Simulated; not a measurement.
# Ga2O3 (C2/m):Zr_Ga, thermodynamic levels from a 120-atom cell

Charge states of Zr_Ga in Ga2O3 (C2/m), set against the band edges. Model: a cell of 120 host atoms with 1 Ga taken out and 1 Zr put in.

Main program and level: unnamed code; place-levels on r2SCAN runs: charge-transition levels and formation energies with image-charge correction and potential alignment at the atomic sites; PAW set soft_1.

The experiments to compare with:

For Ga2O3, monoclinic beta (nominally undoped (-201) EFG wafer, 0.65 mm thick, 300 K), “Theoretical and experimental investigation of optical absorption anisotropy in beta-Ga2O3” (2015, arxiv:1511.02601) gives, by polarised optical absorption, Tauc extrapolation: band gap (optical absorption edge, E parallel to [102]) 4.52 eV [Absorption onset of a 0.65 mm thick n-type (-201) wafer, a different sample from the E||c …].

### Step 1. Set-up

The cell holds 120 atoms: 47 Ga, 72 O and 1 Zr. Its edges and angles: a = 12.253 Å, b = 9.117 Å, c = 11.616 Å, α = 90.0°, β = 103.8°, γ = 90.0°. It derives from Ga2O3 (space group C2/m). Nearest the centre at fractional (0.591, 0.500, 0.397): Zr48 at 0.00 Å, O78 at 1.83 Å, O90 at 1.84 Å, O50 at 1.84 Å, O56 at 1.87 Å, Ga88 at 3.04 Å, Ga8 at 3.04 Å, Ga42 at 3.28 Å.

Known beforehand: the electronic dielectric constant, (4.07, 4.18, 4.18), and the static one, principal values (10.78, 10.83, 13.86), computed on the host (DFPT, PBEsol, on the r2SCAN cell), and a cell off the functional's own equilibrium shifts the ionic part.

The cell's shortest repeat is 9.1 Å.

### Step 2. The runs of each charge state

Levels follow from differences of total energies between charge states, each relaxed by itself.

Each atom starts 0.05 Å or so off its site in a random direction: a symmetric start keeps its symmetry, and would miss off-centre moves and Jahn–Teller distortions. Forces are taken at one point at (¼, ¼, ¼). The cell holds 1 electron more than the neutral one, with a uniform background that keeps it neutral on the whole.

The sampling was tested on the host first: at the k-points planned (1x1x1 shifted 0.25 0.25 0.25) its energy lies 0.000 eV an atom from the dense-mesh value, under the bound of 0.02 eV set for this test; that bounds the host's error, not the defect's.

One state's input; the others differ in charge, spin, start and seed, and in occupations where the table says so.

Input file qm1.relax/input.yaml:

```yaml
crystal:
  lattice:
    - [12.25319083, 0.0, -0.00523009]
    - [0.0, 9.11688287, 0.0]
    - [-2.76692459, 0.0, 11.28190484]
  atoms:
    - { symbol: Ga, position: [0.34129147, 0.0, 0.34277278] }
    - { symbol: Ga, position: [0.84129147, 0.16666667, 0.34277278] }
[... 5 atom lines left out ...]
    - { symbol: Ga, position: [0.5905239, 0.16666667, 0.39740365] }
[... 32 atom lines left out ...]
    - { symbol: Ga, position: [0.34129147, 0.33333333, 0.34277278] }
    - { symbol: Ga, position: [0.84129147, 0.5, 0.34277278] }
[... 1 atom line left out ...]
    - { symbol: Ga, position: [0.65870853, 0.33333333, 0.15722722] }
[... 3 atom lines left out ...]
    - { symbol: Zr, position: [0.5905239, 0.5, 0.39740365] }
[... 1 atom line left out ...]
    - { symbol: O, position: [0.503746, 0.33333333, 0.37190185] }
    - { symbol: O, position: [0.496254, 0.33333333, 0.12809815] }
[... 1 atom line left out ...]
    - { symbol: O, position: [0.32666853, 0.5, 0.21823812] }
[... 2 atom lines left out ...]
    - { symbol: O, position: [0.67333147, 0.5, 0.28176188] }
[... 2 atom lines left out ...]
    - { symbol: O, position: [0.33580996, 0.5, 0.44544077] }
    - { symbol: O, position: [0.83580996, 0.33333333, 0.44544077] }
[... 3 atom lines left out ...]
    - { symbol: Ga, position: [0.65870853, 0.33333333, 0.65722722] }
[... 13 atom lines left out ...]
    - { symbol: O, position: [0.66419004, 0.5, 0.55455923] }
[... 2 atom lines left out ...]
    - { symbol: Ga, position: [0.34129147, 0.66666667, 0.34277278] }
[... 2 atom lines left out ...]
    - { symbol: Ga, position: [0.65870853, 0.66666667, 0.15722722] }
[... 3 atom lines left out ...]
    - { symbol: Ga, position: [0.5905239, 0.83333333, 0.39740365] }
[... 1 atom line left out ...]
    - { symbol: O, position: [0.503746, 0.66666667, 0.37190185] }
    - { symbol: O, position: [0.496254, 0.66666667, 0.12809815] }
[... 8 atom lines left out ...]
    - { symbol: O, position: [0.83580996, 0.66666667, 0.44544077] }
[... 3 atom lines left out ...]
    - { symbol: Ga, position: [0.65870853, 0.66666667, 0.65722722] }
[... 15 atom lines left out ...]
    - { symbol: O, position: [0.83580996, 0.66666667, 0.94544077] }
  host:
    repeats: [1, 3, 2]
    atoms:
      - { symbol: Ga, position: [0.34129147, 0.0, 0.68554557] }
      - { symbol: Ga, position: [0.84129147, 0.5, 0.68554557] }
      # ... 18 more atoms of the perfect host
total_charge: -1
basis:
  ecutwfc: 500
  xc_grid: 2
hamiltonian:
  xc: r2scan
  pseudopotentials: { kind: paw, paw: { folder: soft_1 } }
kpoints:
  mp_grid: { grid: [1, 1, 1], shift: [0.25, 0.25, 0.25] }
scf:
  occupations: { method: fixed }
  max_iter: 100
output:
  forces: true
  charged_corrections:
    epsilon: [4.07, 4.18, 4.18]
    static_epsilon: [[11.02, 0.0, -0.83], [0.0, 10.83, 0.0], [-0.83, 0.0, 13.62]]
    defect_position: [0.590524, 0.5, 0.397404]
relax:
  f_tol: 0.02
  max_steps: 80
  random_displacement: { amplitude: 0.05, seed: 9946 }
checkpoint:
  write: "../qm1.relax.run"
  compress: false
  write_wavefunctions: true
  write_every: 100000
```

Command:

```
$ dft run input.yaml --threads 32 --pin off --max-ram 56524MiB --backend cuda --events-out ev --progress --plain --runs-dir out --max-vram 78GiB
```

The relaxed structure is kept and the sampling changed to a 2×2×2 shifted mesh.

The run of this state that the levels use, under r2SCAN:

Input file qm1.point/input.yaml:

```yaml
crystal:
  checkpoint: "../qm1.relax.run"
  host: checkpoint
total_charge: -1
basis:
  ecutwfc: 500
  xc_grid: 2
hamiltonian:
  xc: r2scan
  pseudopotentials: { kind: paw, paw: { folder: soft_1 } }
kpoints:
  mp_grid: { grid: [2, 2, 2], shift: [0.5, 0.5, 0.5] }
scf:
  occupations: { method: fermi_dirac, width: 0.01 }
  max_iter: 100
output:
  forces: true
  eigenvalues: true
  charged_corrections:
    epsilon: [4.07, 4.18, 4.18]
    static_epsilon: [[11.02, 0.0, -0.83], [0.0, 10.83, 0.0], [-0.83, 0.0, 13.62]]
    defect_position: [0.590524, 0.5, 0.397404]
  eigenstates: { localisation: true }
  populations: true
  band_densities: [{ bands: [v1, v1] }, { bands: [c1, c1] }]
  write_density: true
  write_potential: true
  volumetric_format: npy
checkpoint:
  read: "../qm1.relax.run"
  write: "../qm1.point.run"
  compress: false
  write_wavefunctions: false
  write_every: 100000
```

Relaxations under r2SCAN at one point at (¼, ¼, ¼); times on 1 × NVIDIA GB200 with 32 threads of Arm Neoverse V2, shared host:

```
charge  moment (μB)  occupations    outcome  steps  largest displacement against the far atoms (Å)  time
    −1            0        fixed  converged      9                                            0.13  14 s
     0            1        fixed  converged      8                                            0.12  20 s
    +1            0        fixed  converged      7                                            0.12  11 s
    −1            2        fixed  converged      8                                            0.13  19 s
```

Single points under r2SCAN at a 2×2×2 shifted mesh; times on 1 × NVIDIA GB200 with 32 threads of Arm Neoverse V2, shared host:

```csv
charge,moment (μB),occupations,outcome,time
−1,0,fermi-dirac,converged,7.2 s
0,1,fermi-dirac,converged,18 s
+1,0,fermi-dirac,converged,7.2 s
−1,2,fermi-dirac,converged,19 s
```

Distances (Å) from Zr48 to the nearest atoms after relaxation with r2SCAN:

```
charge  moment (μB)      1.      2.      3.      4.       5.       6.
    −1            0  O 1.94  O 1.94  O 1.95  O 1.98  Ga 3.10  Ga 3.11
    −1            2  O 1.94  O 1.95  O 1.95  O 1.98  Ga 3.11  Ga 3.11
     0            1  O 1.94  O 1.95  O 1.95  O 1.98  Ga 3.11  Ga 3.11
    +1            0  O 1.94  O 1.95  O 1.95  O 1.98  Ga 3.11  Ga 3.11
```

### Step 3. Placing the levels, r2SCAN

A charged cell interacts with its images and the background, and its potential has another zero than the host's. place-levels removes the first by a point-charge model, screened by the static dielectric constant since the ions have relaxed around the charge, and the second by comparing potentials at atoms far from the defect.

The host is a run of the defect-free crystal in the same cutoffs, grids and k-points, so that basis and sampling errors cancel in part in the differences. Its band edges come from a run of the primitive cell that searches the zone for them. The host is run in a cell of 20 atoms on a matching mesh. Chemical potentials are energies per atom of Ga (alpha-Ga (Cmce)) and Zr (hcp), run with the same functional and cutoff.

Input file levels.point.yaml:

```yaml
host:
  run: host.point.run
  levels_from: { run: edges.point.run }
states: [qm1.point.run, q0_M1.point.run, qp1.point.run, qm1_M2.point.run]
geometry_from:
  qm1.point.run: qm1.relax.run
  q0_M1.point.run: q0_M1.relax.run
  qp1.point.run: qp1.relax.run
  qm1_M2.point.run: qm1_M2.relax.run
  host.point.run: host.relax.run
chemical_potentials:
  Ga:
    energy: -3790.270342
    dataset: <sha256 of the dataset>
  Zr:
    energy: -4195.051571
    dataset: "<sha256 of the dataset>"
epsilon: [4.07, 4.18, 4.18]
static_epsilon:
  - [11.02, 0.0, -0.83]
  - [0.0, 10.83, 0.0]
  - [-0.83, 0.0, 13.62]
vertical:
  - { from: qm1.point.run, to: qm1.point_neutral.run }
  - { from: qp1.point.run, to: qp1.point_neutral.run }
  - { from: qm1_M2.point.run, to: qm1_M2.point_neutral.run }
```

Command:

```
$ dft place-levels levels.point.yaml -- --threads 32 --pin off --max-ram 56524MiB --backend cuda --max-vram 78GiB
```

Numbers of over 12 decimals in the logs are rounded to 6 here.

Log:

```text
[... repeated set-up lines and file paths are left out, and long positions are rounded to six places ...]
(+1/0) 3.050 eV above the valence edge (+3.703 eV without the band-filling correction), in the conduction band; not on the lower envelope
(0/-1) 3.045 eV above the valence edge (+3.912 eV without the band-filling correction), in the conduction band; not on the lower envelope
(+1/-1) 3.048 eV above the valence edge (+3.808 eV without the band-filling correction), in the conduction band: charges between them are lowest nowhere
formation energy of charge +1: -5.168 eV with the Fermi level at the valence edge
formation energy of charge 0: -2.118 eV with the Fermi level at the valence edge
formation energy of charge -1: +0.928 eV with the Fermi level at the valence edge
vertical -1 to 0: no energy, since no alignment is typed
  the change from vertical[0].from (qm1.point.run) to vertical[0].to (qm1.point_neutral.run): by its potential at epsilon [4.07, 4.18, 4.18] it is spread over the cell along a vector, with an rms radius of about 8.6 Å (5.7 3.9 5.0 Å across the planes of the [...]
vertical +1 to 0: no energy, since no alignment is typed
  the change from vertical[1].from (qp1.point.run) to vertical[1].to (qp1.point_neutral.run): by its potential at epsilon [4.07, 4.18, 4.18] it is spread over the cell along a vector, with an rms radius of about 8.6 Å (5.7 3.9 5.0 Å across the planes of the [...]
vertical -1 to 0: no energy, since no alignment is typed
  the change from vertical[2].from (qm1_M2.point.run) to vertical[2].to (qm1_M2.point_neutral.run): by its potential at epsilon [4.07, 4.18, 4.18] it stands at 0.586 0.994 0.430, with an rms radius of about 7.9 Å (5.0 3.9 4.7 Å across the planes of the cell's [...]
  edges by r2scan of host.levels_from (edges.point.run), its mesh sampled to repeats of 27.35 Å (the valence edge +0.028 eV and the conduction edge -0.706 eV from those of the host's own run), gap 3.035 eV; the host is sampled to repeats of 29.47 Å
  the defect's cells are sampled to repeats of 29.47 Å, like sampling
  charge +1: -223352.0726 eV with its correction of +0.284 eV, at epsilon [[11.02, 0, -0.83], [0, 10.83, 0], [-0.83, 0, 13.62]], aligned at sites: +0.1258 eV, mean over 80 atomic sites at or beyond 4.56 Å from the defect at [0.5905, 0.5000, 0.3974], with [...]
  charge 0: +0.000 eV for its dipole among its images, +0.000 omitted
  charge -1: -223329.1326 eV with its correction of -0.081 eV, at epsilon [[11.02, 0, -0.83], [0, 10.83, 0], [-0.83, 0, 13.62]], aligned at sites: +0.2389 eV, mean over 80 atomic sites at or beyond 4.56 Å from the defect at [0.5905, 0.5000, 0.3974], with [...]
  charge -1: states[3] (qm1_M2.point.run) stands 0.924 eV higher, with a moment of 2.00 μB against 0.00
  of states[2] (qp1.point.run): it parts from the run at its places by a charge that spreads by about 5.7 Å along one vector (2.1 Å or more is wide), by its potential at epsilon [4.07, 4.18, 4.18], taken for that of held ions (one typed too small widens it), [...]
  of states[1] (q0_M1.point.run): a band-filling correction moves a carrier to the host's band edge, which changes its energy by -0.653 eV; [...]
  of states[0] (qm1.point.run): it parts from the run at its places by a charge that spreads by about 5.7 Å along one vector (2.1 Å or more is wide), by its potential at epsilon [4.07, 4.18, 4.18], taken for that of held ions (one typed too small widens it), [...]
```

Elapsed: 0.54 s, on 32 threads of Arm Neoverse V2, shared host.

Levels between the charges placed, in eV above the valence top:

```csv
,gap (eV),(+1/0),(0/−1)
r2SCAN,3.04,3.05,3.05
```

Corrections by state:

```
charge  moment (μB)  image terms and alignment (eV)  band filling (eV)                                  ε used  over the lowest of its charge, as the program ranks them, band filling apart (eV)
    +1          0.0                           0.284                  -  principal values (10.78, 10.83, 13.86)                                                                              0.000
     0          1.0                           0.000             -0.653                                       -                                                                              0.000
    −1          0.0                          -0.081             -1.520  principal values (10.78, 10.83, 13.86)                                                                              0.000
    −1          2.0                          -0.082                  -  principal values (10.78, 10.83, 13.86)                                                                              0.924
```

The charged structures listed were also run neutral, and place-levels reads from each pair, by the potential or the spins, how wide the charge is by which they differ; that can be the carrier of either run.

```
charge  rms radius (Å)  spread where it is widest against the cell (Å)  wide from (Å)  reading
    +1             8.6                                            5.75           2.06     wide
    −1             8.6                                            5.75           2.06     wide
```

The neutral runs of these pairs need not share the spin of the lowest neutral state, and very wide values only mean spread over the cell.

From the program's caveats on the states, each cut to its opening words:

- charge +1, −1: it parts from the run at its places by a charge that spreads by about 5.7 Å along one vector (2.1 Å or more is wide), by its potential at epsilon [4.07, 4.18, [...]
- charge 0 (1 μB): a band-filling correction moves a carrier to the host's band edge, which changes its energy by -0.653 eV
- charge 0 (1 μB): its moments are held at its close (magnetization.spin_locking), by a field of 0.065 eV a Bohr magneton, and its energy and levels are of the state that this [...]
- charge 0 (1 μB), −1 (2 μB): flagged: stability check not made
- charge −1: a band-filling correction moves a carrier to the host's band edge, which changes its energy by -1.520 eV
- charge −1: its alignment with the host at atomic sites is doubtful: the mean over the far sites moves by -0.0732 eV from their farther parts to their nearer, more than [...]
- charge −1 (2 μB): it parts from the run at its places by a charge that spreads by about 3.9 Å along one vector (1.6 Å or more is wide), by its potential at epsilon [4.07, 4.18, [...]
- charge −1 (2 μB): its alignment with the host at atomic sites is doubtful: the mean over the far sites moves by -0.0713 eV from their farther parts to their nearer, more than [...]
- charge −1 (2 μB): its moments are held at its close (magnetization.spin_locking), by a field of 0.527 eV a Bohr magneton, and its energy and levels are of the state that this [...]

The host's formation energy from the elements is -2.085 eV per atom; it sets how far the chemical potentials can move.

Formation energies (eV), Ga-rich (Δμ(Ga) = 0.00 eV, Δμ(O) = -3.48 eV, Δμ(Zr) = 0.00 eV):

```
charge  Fermi level at the valence top  at the conduction bottom
    +1                           -5.17                     -2.13
     0                           -2.12                     -2.12
    −1                            0.93                     -2.11
```

Formation energies (eV), O-rich (Δμ(O) = 0.00 eV, Δμ(Ga) = -5.21 eV, Δμ(Zr) = 0.00 eV):

| charge | Fermi level at the valence top | at the conduction bottom |
| --- | --- | --- |
| +1 | -10.38 | -7.35 |
| 0 | -7.33 | -7.33 |
| −1 | -4.29 | -7.32 |

### Step 4. The same at the relaxations' own k-points

The relaxations' own energies give the levels at their sampling, for comparison.

Input file levels.relax_mesh.yaml:

```yaml
host:
  run: host.relax.run
  levels_from: { run: edges.relax.run }
states: [qm1.relax.run, q0_M1.relax.run, qp1.relax.run, qm1_M2.relax.run]
chemical_potentials:
  Ga:
    energy: -3790.270342
    dataset: <sha256 of the dataset>
  Zr:
    energy: -4195.051571
    dataset: "<sha256 of the dataset>"
```

Command:

```
$ dft place-levels levels.relax_mesh.yaml -- --threads 32 --pin off --max-ram 56524MiB --backend cuda --max-vram 78GiB
```

Log:

```text
[...]
formation energy of charge +1: -5.167 eV with the Fermi level at the valence edge
formation energy of charge 0: -2.117 eV with the Fermi level at the valence edge
formation energy of charge -1: +0.928 eV with the Fermi level at the valence edge
  edges by r2scan of host.levels_from (edges.relax.run), its mesh sampled to repeats of 27.35 Å (the valence edge +0.047 eV and the conduction edge -0.872 eV from those of the host's own run), gap 3.035 eV; the host is sampled to repeats of 14.77 Å
[... the lines on each state left out ...]
```

The job ended after 0.18 s (32 threads).

Levels between neighbouring charges, in eV above the valence top:

```
                        gap (eV)  (+1/0)  (0/−1)
one point at (¼, ¼, ¼)      3.04    3.05    3.04
  a 2×2×2 shifted mesh      3.04    3.05    3.05
```

Going from one point at (¼, ¼, ¼) to a 2×2×2 shifted mesh moves formation energies against the elements by up to 0.00 eV; band-filling terms, which differ between samplings, are in these energies.

### Step 5. What came out

```yaml
gap_of_the_host: 3.04 eV (r2SCAN)
level_plus_1_over_0: 3.05 eV above the valence top, past the conduction bottom, not a change between lowest states (3.70 eV above the valence top without the band-filling term)
level_0_minus_1: 3.05 eV above the valence top, past the conduction bottom, not a change between lowest states (3.91 eV above the valence top without the band-filling term)
lowest_of_the_charges_placed_just_above_the_valence_top_0p02_ev: +1
lowest_of_the_charges_placed_just_below_the_conduction_bottom_0p02_ev: +1
lowest_formation_energy_at_mid_gap_of_the_charges_run_ga_rich: -3.65 eV
lowest_formation_energy_at_mid_gap_of_the_charges_run_o_rich: -8.86 eV
```

In words: Of the charges placed (−1, 0 and +1), +1 is the lowest from 0.02 eV above the valence top to 0.02 eV below the conduction bottom, a gap of 3.04 eV. Charges above +1 were not placed, so these runs say nothing of levels that involve them. States placed: +1 at 0 μB; 0 at 1 μB; −1 at 0 μB and 2 μB. Other spin states or structures, where not listed, weren't placed. The program finds carriers beyond a band edge of the host and adds a band-filling term at charge −1 (-1.52 eV) and 0 (-0.65 eV); steps to such a charge show no bound level, and a defect level inside a band would be read the same way. Zr is taken at its element; compounds, which aren't counted here, bound the chemical potentials and would shift these formation energies. The lowest formation energy (Ga-rich and O-rich) is negative across the gap, so the defect would form by itself: these chemical potentials lie beyond what competing compounds allow, or the host is unstable against it. Going from one point at (¼, ¼, ¼) to a 2×2×2 shifted mesh moves formation energies against the elements by up to 0.00 eV; band-filling terms, which differ between samplings, are in these energies. The program doubts the alignment of potentials for at least one state, a sign that the cell is small. Keep in mind: r2SCAN makes the gap too small and tends to spread out bound carriers; where a gas molecule sets a chemical potential or the host's formation energy, its binding is uncorrected.

Computed beside measured:

| quantity | measured | r2SCAN |
| --- | --- | --- |
| band gap (least gap of the host; the measured gap is an optical one, which needn't be the least gap) (eV) | 4.52 | 3.04 (-1.48 eV) |

Measured values from arxiv:1511.02601 (2015).

How well it matches: The band gap is off by -1.48 eV: a clear miss. Local and semilocal functionals usually give gaps below the measured ones. An optical gap can lie under the band gap by the exciton's binding. Zero-point and thermal motion shift the measured gap.

[Logs are printed without paths, hosts, clocks, repeated set-up lines and the standing remarks that a program may print on its own settings, such as how far it seeks lower states.]

[Hosts, paths, dates, database ids (printed as entryN), source tags and the programs' standing remarks are cut or masked in the printed files.]

[Where a table of states has a column of steps, it counts the stored structures, which are thinned; the runs took as many ionic steps or more.]

[A defect's name tells the site on which it was built; relaxed atoms can leave that site.]

[For some hosts the program warned that the k-mesh of the response run may be too coarse for force constants and the static dielectric constant; such warnings are not shown here.]
